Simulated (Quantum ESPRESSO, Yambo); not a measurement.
# Excitons of TlBr (Pm-3m) on ever denser meshes, part 2 of 4

Aim: the absorption spectrum of TlBr (Pm-3m) with electron-hole interaction, and what each part of the kernel does.

Quantum ESPRESSO 7.5 and Yambo 5.3.0; PBE and many-body steps on it, plane waves. Known limits of the many-body steps: not at the basis limit; no spin-orbit coupling; coarse k mesh; bindings not settled in the k mesh.

So far. Step 4 (Screening and self-energy, 4×4×4 mesh, 162 bands …): The gap on the mesh goes from 1.86 eV to 3.45 eV, a correction of +1.58 eV. Step 5 (Empty states on the mesh, 4×4×4 mesh, 33 bands): On this mesh the gap is 1.864 eV.

## Step 7: Excitons

Optical absorption needs the electron-hole interaction, solved here in a basis of vertical transitions on the mesh.

This step: Bethe-Salpeter equation on PBE with a scissors shift, plane waves, norm-conserving pseudopotentials.

bse3.in

```
optics
bss
bse
em1s
dipoles
rim_cut
RandQpts= 1000000
RandGvec= 1 RL
Chimod= "HARTREE"
BSKmod= "SEX"
BSEmod= "resonant"
BSSmod= "d"
BSENGexx= 20 Ry
BSENGBlk= 4 Ry
% BSEQptR
 1 | 1 |
%
% BSEBands
 17 | 25 |
%
% BEnRange
 0 | 6 | eV
%
% BDmRange
 0.1 | 0.1 | eV
%
BEnSteps= 121
% BLongDir
 1 | 0 | 0 |
%
% BndsRnXs
 10 | 33 |
%
NGsBlkXs= 4 Ry
% LongDrXs
 1 | 1 | 1 |
%
% KfnQP_E
 1.583 | 1.0 | 1.0 |
%
WRbsWF
FFTGvecs= 34 Ry
```

Launch:

```bash
OMP_NUM_THREADS=1 mpirun -n 4 yambo -F bse3.in -J bse3 -C bse3 > bse3.log
```

The log of the run:

```text
 Yambo, version 5.3.0

 [02] CORE Variables Setup
 =========================

  [... cell, symmetries and grids as in the set-up ...]

  [02.05] Energies & Occupations
  ==============================

  [X] === General ===
  [X] Electronic Temperature                        :  0.000000  0.000000 [eV K]
  [X] Bosonic    Temperature                        :  0.000000  0.000000 [eV K]
  [X] Finite Temperature mode                       : no
  [X] El. density                                   :  0.60275E+24 [cm-3]
  [X] Fermi Level                                   :  7.529349 [eV]

  [X] === Gaps and Widths ===
  [X] Conduction Band Min                           :  1.864467 [eV]
  [X] Valence Band Max                              :  0.000000 [eV]
  [X] Filled Bands                                  :  19
  [X] Empty Bands                                   :   20   33
  [X] Direct Gap                                    :  1.864467 [eV]
  [X] Direct Gap localized at k                     :  3
  [X] Indirect Gap                                  :  1.864467 [eV]
  [X] Indirect Gap between kpts                     :  3  3
  [X] Last valence band width                       :  1.916829 [eV]
  [X] 1st conduction band width                     :  5.155643 [eV]

 [03] Transferred momenta grid and indexing
 ==========================================

 [BZ sampling] Q-grid is User defined and/or read from the database

 IBZ Q-points                                      :  10
 BZ  Q-points                                      :   64

 K/Q-points units:
 rlu = crystal or reduced units; cc = cartesian coordinates; iku = interal k-units

 Q [ 1]         [rlu]:  0.000000  0.000000  0.000000
 Q [ 2]         [rlu]:  0.000000  0.000000  0.250000
 Q [ 3]         [rlu]:  0.000000  0.000000 -0.500000
 Q [ 4]         [rlu]:  0.000000  0.250000  0.250000
 Q [ 5]         [rlu]:  0.000000  0.250000 -0.500000
 Q [ 6]         [rlu]:  0.000000 -0.500000 -0.500000
 Q [ 7]         [rlu]:  0.250000  0.250000  0.250000
 Q [ 8]         [rlu]:  0.250000  0.250000 -0.500000
 Q [ 9]         [rlu]:  0.250000 -0.500000 -0.500000
 Q [10]         [rlu]: -0.500000 -0.500000 -0.500000

  [03.01] X + BSE indexes
  =======================

   [03.01.01] Sigma indexes
   ========================

 [04] Coloumb potential Random Integration (RIM)
 ===============================================

  [04.01] RIM initialization
  ==========================

  * Diagonal components only detected *

  8 x (sBL volume)        :  0.072879 [a.u.]
  sBZ random points       :  1000000
  Points outside the sBZ  :   7992674
  RL volume               :  0.583034 [a.u.]
  Integrated volume       :  0.583568 [a.u.]

  [04.02] RIM integrals
  =====================

  Gamma point sphere radius             :  0.075768 [a.u.]
  Points outside the sphere             :   799758
  [Int_sBZ(q=0) 1/q^2]*(Vol_sBZ)^(-1/3) =:  7.677921
                                 should be <:  7.795600

  Summary of Coulomb integrals for non-metallic bands |Q|[au] RIM/Bare

  Q [1] 0.100000E-4 0.984904 * Q [2] 0.208852 1.050352
  Q [4] 0.295361 1.048056 * Q [7] 0.361742 1.034451
  Q [3] 0.417703 1.019613 * Q [5] 0.467007 1.017752
  Q [8] 0.511580 1.015471 * Q [6] 0.590722 1.012155
  Q [9] 0.626555 1.010963 * Q [10] 0.723483 1.008585

 [WARNING] [BS] User bands 17-25 break level degeneracy

 [05] External/Internal QP corrections
 =====================================

 [QP_apply] Action to be applied: USER defined scissor

  [05.01]  QP corrections report
  ==============================

  [K+QP] === General ===
  [K+QP] Electronic Temperature                     :  0.000000  0.000000 [eV K]
  [K+QP] Bosonic    Temperature                     :  0.000000  0.000000 [eV K]
  [K+QP] Finite Temperature mode                    : no
  [K+QP] El. density                                :  0.60275E+24 [cm-3]
  [K+QP] Fermi Level                                :  0.000000 [eV]

  [K+QP] === Gaps and Widths ===
[...]
[K+QP] Empty Bands                                :   20   33
  [K+QP] Direct Gap                                 :  3.447467 [eV]
  [K+QP] Direct Gap localized at k                  :  3
  [K+QP] Indirect Gap                               :  3.447467 [eV]
  [K+QP] Indirect Gap between kpts                  :  3  3
  [K+QP] Last valence band width                    :  1.916829 [eV]
  [K+QP] 1st conduction band width                  :  5.155643 [eV]

  [coarse-grid] Minimum Bare Gap        [ev]:  1.864467
  [coarse-grid] Minimum Gap Correction  [ev]:  1.583000

  Eqp @ K [ 1]
  -125.4589  -70.5642  -70.5642  -70.5642  -59.4697  -59.4697  -59.4697  -59.4694
  -59.46940 -13.73551 -10.10682 -10.10682  -9.93091  -9.93091  -9.93091  -4.64828
  -1.299691 -1.299691 -1.299686  8.603110  8.603113  8.813825  8.813825  8.813836
   12.74147  15.05538  15.05538  15.05538  16.80536  16.80536  16.80536  17.52394
   17.52395
  Eqp @ K [ 2]
  -125.4589  -70.5644  -70.5642  -70.5642  -59.4697  -59.4697  -59.4697  -59.4694
  -59.46937 -13.62126 -10.10167 -10.04177  -9.96119  -9.96119  -9.92821  -5.10115
[...]
20.17058
  Eqp @ K [ 3]
[...]
20.52611
  Eqp @ K [ 4]
[...]
20.98850
  Eqp @ K [ 5]
[...]
22.19497
  Eqp @ K [ 6]
[...]
20.18940
  Eqp @ K [ 7]
[...]
20.93956
  Eqp @ K [ 8]
[...]
21.03726
  Eqp @ K [ 9]
[...]
20.75304
  -59.46931 -13.19895 -10.06522 -10.06522 -10.06522  -9.87617  -9.87617  -2.75485
   -1.91683  -1.91683  -1.91683   3.73328   3.73328   3.73328  14.39516  14.39516
   14.39517  17.82702  18.43528  18.43528  18.88697  18.88697  18.88698  21.79605
   21.79605

 [06] Dipoles
 ============

  [06.01] Setup: observables and procedures
  =========================================

  [WARNING] [r,Vnl^pseudo] included in position and velocity dipoles.

  [WARNING] In case H contains other non local terms, these are neglected

 [07] Static Dielectric Matrix
 =============================

 [WR./bse3//ndb.em1s]------------------------------------------------------------
  Brillouin Zone Q/K grids (IBZ/BZ)                :   10   64   10   64
  RL vectors                                       :  1419 [WF]
  Coulomb cutoff potential                         : none
  Electronic Temperature                           :  0.000000 [K]
  Bosonic    Temperature                           :  0.000000 [K]
  Static diel. fun.  energies                      : Perdew, Burke & Ernzerhof(X)+Perdew, Burke & Ernzerhof(C)
  wavefunctions                                    : Perdew, Burke & Ernzerhof(X)+Perdew, Burke & Ernzerhof(C)
  Global Gauge                                     : length
  X matrix size                                    :   81
  X band range                                     :   10   33
  X e/h energy range                               : -1.000000 -1.000000 [eV]
  X Time ordering                                  : T
  X Hxc Kernel                                     : HARTREE
  X Drude frequency                                :  0.000000  0.000000
  X poles                                          :  100.0000 [o/o]
  RL vectors in the sum                            :  1419
  [r,Vnl] included                                 : yes
  Field direction                                  :  0.577350E-5  0.577350E-5  0.577350E-5
  BZ energy Double Grid                            : no
  BZ energy DbGd points                            : 0
  BZ Q point size factor                           : -1.000000
  X Optical Averaged directions                    : none

 [08] Bethe Salpeter Equation driver
 ===================================

  [08.01] Bethe Salpeter Equation @q1
  ===================================

   [08.01.01] Transition pre-analysis @q1
   ======================================

   [08.01.02] Transition Groups build-up @q1
   =========================================

   [BSK] Transition groups (total):  20
   [BSK] Size (resonant):  1152
   [BSK]         (total):  1152
   [BSK] N. of matrices :  1

   [08.01.03] Loading Dipoles @q1
   ==============================

   [08.01.04] Independent Particles properties @q1
   ===============================================

   ==========================================================

   [BSE] Exchange components :   691
   [BSE] Correlation components :   81  301

    [08.01.05.01] Screened interaction header I/O
    =============================================

    [08.01.05.02] Main kernel loop
    ==============================

    [08.01.05.03] Wave-Function Phases
    ==================================

    [BSE] WF phases found       :  30.32407 [o/o]

   [08.01.06] BSE solver(s) @q1
   ============================

   [08.01.07] Diago Solver @q1
   ===========================

 [11] Game Over & Game summary
```

This step gave:

```
transitions in the window                                      : 1152
direct gap of the transition levels                            : 3.447 eV
lowest state                                                   : 3.120 eV
first strong exciton (over a fiftieth of the strongest listed) : 3.120 eV
binding of the lowest state below the direct gap               : 0.3274 eV
Coulomb term of one mesh cell                                  : 0.3953 eV
```

The binding is 0.83 times the screened Coulomb term of one mesh cell (0.40 eV), so it is not shown settled.

The lowest state lies at 3.120 eV, 0.327 eV under the direct gap.

Lines within 3 meV are set at the lowest of them, and the highest group, which the list may cut short, is left out. Exciton lines, with heights relative to the strongest:

```tsv
position (eV)	lines merged	strength, relative
3.120	3	28
3.887	3	38
3.921	3	0.0
5.142	3	100
5.242	1	0.0
5.254	6	0.0
5.264	2	0.0
```

The ε₂ has structure finer than the step of the table below, so its rows give means over 0.25 eV, whole bins alone (the curve runs from 0 to 6 eV). Peaks (eV: height): BSE 3.100: 10.1, 3.900: 14.1, 5.150: 37.6; no electron-hole interaction 3.450: 7.81, 4.250: 9.62, 5.600: 19.2.

Field along x; broadening 0.1 eV; transition window only. Limits: finite bands, cutoff and mesh; no spin-orbit coupling; coarse k mesh; exciton not shown settled in the k mesh. The ε₂ by photon energy; means over each step:

```tsv
photon energy (eV)	BSE	no electron-hole interaction
0.25	0.0538	0.0387
0.50	0.0609	0.0429
0.75	0.0697	0.0480
1.00	0.0808	0.0542
1.25	0.0954	0.0620
1.50	0.115	0.0720
1.75	0.144	0.0853
2.00	0.188	0.104
2.25	0.266	0.132
2.50	0.434	0.178
2.75	0.999	0.272
3.00	5.27	0.536
3.25	5.17	2.22
3.50	1.92	5.25
3.75	6.57	1.42
4.00	7.62	2.06
4.25	1.81	6.85
4.50	1.55	1.98
4.75	3.05	0.918
5.00	16.1	1.07
5.25	22.5	2.34
5.50	6.82	11.6
5.75	8.18	12.4
```

The program warns that the window of bands cuts a degenerate level, which breaks the symmetry of states and spectrum.

## Step 8: Triplet (no exchange term)

bse4.in, as its differences from bse3.in of step 7:

```diff
@@ -12,3 +12,3 @@
 BSSmod= "d"
-BSENGexx= 20 Ry
+BSENGexx= 1 RL
 BSENGBlk= 4 Ry
```

Launch:

```bash
OMP_NUM_THREADS=1 mpirun -n 4 yambo -F bse4.in -J bse4,bse3_W -C bse4 > bse4.log
```

The log of the run:

```text
 Yambo, version 5.3.0

 [02] CORE Variables Setup
 =========================

  [... cell, symmetries and grids as in the set-up ...]

  [02.05] Energies & Occupations
  ==============================

  [X] === General ===
  [X] Electronic Temperature                        :  0.000000  0.000000 [eV K]
  [X] Bosonic    Temperature                        :  0.000000  0.000000 [eV K]
  [X] Finite Temperature mode                       : no
  [X] El. density                                   :  0.60275E+24 [cm-3]
  [X] Fermi Level                                   :  7.529349 [eV]

  [X] === Gaps and Widths ===
  [X] Conduction Band Min                           :  1.864467 [eV]
  [X] Valence Band Max                              :  0.000000 [eV]
  [X] Filled Bands                                  :  19
  [X] Empty Bands                                   :   20   33
  [X] Direct Gap                                    :  1.864467 [eV]
  [X] Direct Gap localized at k                     :  3
  [X] Indirect Gap                                  :  1.864467 [eV]
  [X] Indirect Gap between kpts                     :  3  3
  [X] Last valence band width                       :  1.916829 [eV]
  [X] 1st conduction band width                     :  5.155643 [eV]

 [03] Transferred momenta grid and indexing
 ==========================================

 IBZ Q-points                                      :  10
 BZ  Q-points                                      :   64

 K/Q-points units:
 rlu = crystal or reduced units; cc = cartesian coordinates; iku = interal k-units

 Q [ 1]         [rlu]:  0.000000  0.000000  0.000000
 Q [ 2]         [rlu]:  0.000000  0.000000  0.250000
 Q [ 3]         [rlu]:  0.000000  0.000000 -0.500000
[...]
[K+QP] Conduction Band Min                        :  3.447467 [eV]
  [K+QP] Valence Band Max                           :  0.000000 [eV]
  [K+QP] Filled Bands                               :  19
  [K+QP] Empty Bands                                :   20   33
  [K+QP] Direct Gap                                 :  3.447467 [eV]
  [K+QP] Direct Gap localized at k                  :  3
  [K+QP] Indirect Gap                               :  3.447467 [eV]
  [K+QP] Indirect Gap between kpts                  :  3  3
  [K+QP] Last valence band width                    :  1.916829 [eV]
  [K+QP] 1st conduction band width                  :  5.155643 [eV]

  [coarse-grid] Minimum Bare Gap        [ev]:  1.864467
  [coarse-grid] Minimum Gap Correction  [ev]:  1.583000

  Eqp @ K [ 1]
  -125.4589  -70.5642  -70.5642  -70.5642  -59.4697  -59.4697  -59.4697  -59.4694
  -59.46940 -13.73551 -10.10682 -10.10682  -9.93091  -9.93091  -9.93091  -4.64828
  -1.299691 -1.299691 -1.299686  8.603110  8.603113  8.813825  8.813825  8.813836
[...]
17.52395
  Eqp @ K [ 2]
[...]
20.17058
  Eqp @ K [ 3]
[...]
20.52611
[...]
Eqp @ K [ 8]
[...]
Eqp @ K [ 9]
[...]
20.75304
[...]
-1.91683  -1.91683  -1.91683   3.73328   3.73328   3.73328  14.39516  14.39516
   14.39517  17.82702  18.43528  18.43528  18.88697  18.88697  18.88698  21.79605
   21.79605

 [06] Dipoles
 ============

  [06.01] Setup: observables and procedures
  =========================================

  [WARNING] [r,Vnl^pseudo] included in position and velocity dipoles.

  [WARNING] In case H contains other non local terms, these are neglected

 [07] Static Dielectric Matrix
 =============================

    [08.01.05.02] Main kernel loop
    ==============================

    [08.01.05.03] Wave-Function Phases
    ==================================

    [BSE] WF phases found       :  30.32407 [o/o]

   [08.01.06] BSE solver(s) @q1
   ============================

   [08.01.07] Diago Solver @q1
   ===========================

 [11] Game Over & Game summary
```

The lowest triplet lies at 3.098 eV; without spin-orbit coupling triplets are dark, so no spectrum is read.

The program warns that the window of bands cuts a degenerate level, which breaks the symmetry of states and spectrum.

## Step 9: Empty states on the mesh, 6×6×6 mesh, 33 bands

This step: Quantum ESPRESSO 7.5; DFT, PBE, plane waves, norm-conserving pseudopotentials.

pw.in

```
&control
  calculation = 'nscf'
  prefix = 'x'
  outdir = 'o'
  pseudo_dir = 'pseudo'
/
&system
  ibrav = 0
  nat = 2
  ntyp = 2
  ecutwfc = 76.0
  nbnd = 33
  force_symmorphic = .true.
/
&electrons
  conv_thr = 1e-9
  electron_maxstep = 80
  diago_full_acc = .true.
  diago_thr_init = 5e-6
/
ATOMIC_SPECIES
  Tl 204.38 Tl.upf
  Br 79.904 Br.upf
CELL_PARAMETERS angstrom
  3.9800000000 0.0000000000 0.0000000000
  0.0000000000 3.9800000000 0.0000000000
  0.0000000000 0.0000000000 3.9800000000
ATOMIC_POSITIONS crystal
  Tl 0.0000000000 0.0000000000 0.0000000000
  Br 0.5000000000 0.5000000000 0.5000000000
K_POINTS automatic
  6 6 6 0 0 0
```

Launch:

```bash
OMP_NUM_THREADS=1 mpirun -n 4 pw.x -nk 4 -in pw.in > pw.out
```

The log of the run:

```text
[banner, memory and clock lines left out]
Program PWSCF v.7.5 starts

     Atomic positions and unit cell read from directory:
     o/x.save/

     Message from routine setup:
     using ibrav=0 with symmetry is DISCOURAGED, use correct ibrav instead

     G-vector sticks info

     bravais-lattice index     =            0
     lattice parameter (alat)  =       7.5211  a.u.
     unit-cell volume          =     425.4473 (a.u.)^3
     number of atoms/cell      =            2
     number of atomic types    =            2
     number of electrons       =        38.00
[...]
6.2297   6.2297   6.2297  14.5495  14.5495  14.7602  14.7602  14.7602
[...]
23.4703

          k = 0.0000 0.0000 0.1667 (  4773 PWs)   bands (ev):

[...]
26.0838

          k = 0.0000 0.0000 0.3333 (  4769 PWs)   bands (ev):

[...]
6.5926   6.5926   6.9390  10.5793  13.6595  13.6595  15.1843  18.3901
    18.7752  21.0765  21.1113  21.1113  21.6726  23.9558  24.2617  24.2617
    26.8775

          k = 0.0000 0.0000-0.5000 (  4748 PWs)   bands (ev):

     [... further k-points ...]

     highest occupied, lowest unoccupied level (ev):     7.5293    9.3938

     XML data file, pseudopotentials, collected wavefunctions
```

It took 4.1 s on 4 MPI ranks; peak memory 0.26 GiB; 16 s of CPU time.

This step gave:

```yaml
gap: 1.864 eV
k_of_the_valence_top: 0, 0, -0.5
k_of_the_conduction_bottom: 0, 0, -0.5
least_direct_gap: 1.864 eV
k_points_computed: 20
lowest_point_of_the_top_converged_band_above_the_valence_top: 15.94 eV
```

On this mesh the gap is 1.864 eV.

## Step 10: Conversion and set-up

This step: Yambo 5.3.0; conversion and set-up on PBE, plane waves, norm-conserving pseudopotentials.

Launch:

```bash
(cd o/x.save; p2y > p2y.log; mv SAVE ../..); yambo > setup.log
```

The log of the run:

```text
 Yambo, version 5.3.0

 [02] CORE Variables Setup
 =========================

  [02.01] Unit cells
  ==================

  Cell kind             :  CUB
  Atoms in the cell     :  Tl  Br
  number of Tl atoms    :  1
  number of Br atoms    :  1

  List of atomic masses
  Mass of Tl    :  204.3800
  Mass of Br    :  79.90400

  List of atomic coordinates    : [cc]
  Tl1       :  0.000000  0.000000  0.000000  order 1
  Br1       :  3.760555  3.760555  3.760555  order 2

  Alat factors          :  7.521110  7.521110  7.521110 [a.u.]
  Direct lattice volume :  425.4473 [a.u.]
[...]
K/Q-points units:
 rlu = crystal or reduced units; cc = cartesian coordinates; iku = interal k-units

 Q [ 1]         [rlu]:  0.000000  0.000000  0.000000
 Q [ 2]         [rlu]:  0.000000  0.000000  0.166667
 Q [ 3]         [rlu]:  0.000000  0.000000  0.333333
[...]
Q [ 8]         [rlu]:  0.000000  0.333333  0.333333
 Q [ 9]         [rlu]:  0.000000  0.333333 -0.500000
 Q [10]         [rlu]:  0.000000 -0.500000 -0.500000
     [... 8 further rows ...]
 Q [19]         [rlu]:  0.333333 -0.500000 -0.500000
 Q [20]         [rlu]: -0.500000 -0.500000 -0.500000

  [03.01] X indexes
  =================

   [03.01.01] Sigma indexes
   ========================

 [06] Game Over & Game summary
```

[end of part 2 of 4]

[Paths, hosts, dates, memory and timing lines, banners, echoed tables and standing remarks are left out of the program output.]

[Logs are printed without paths, hosts, clocks, repeated set-up lines and the standing remarks that a program may print on its own settings, such as how far it seeks lower states.]

[Runs of the session that timed out or met a known fault of the program may be left out.]

[Hosts, paths, dates, database ids (printed as entryN), source tags and the programs' standing remarks are cut or masked in the printed files.]
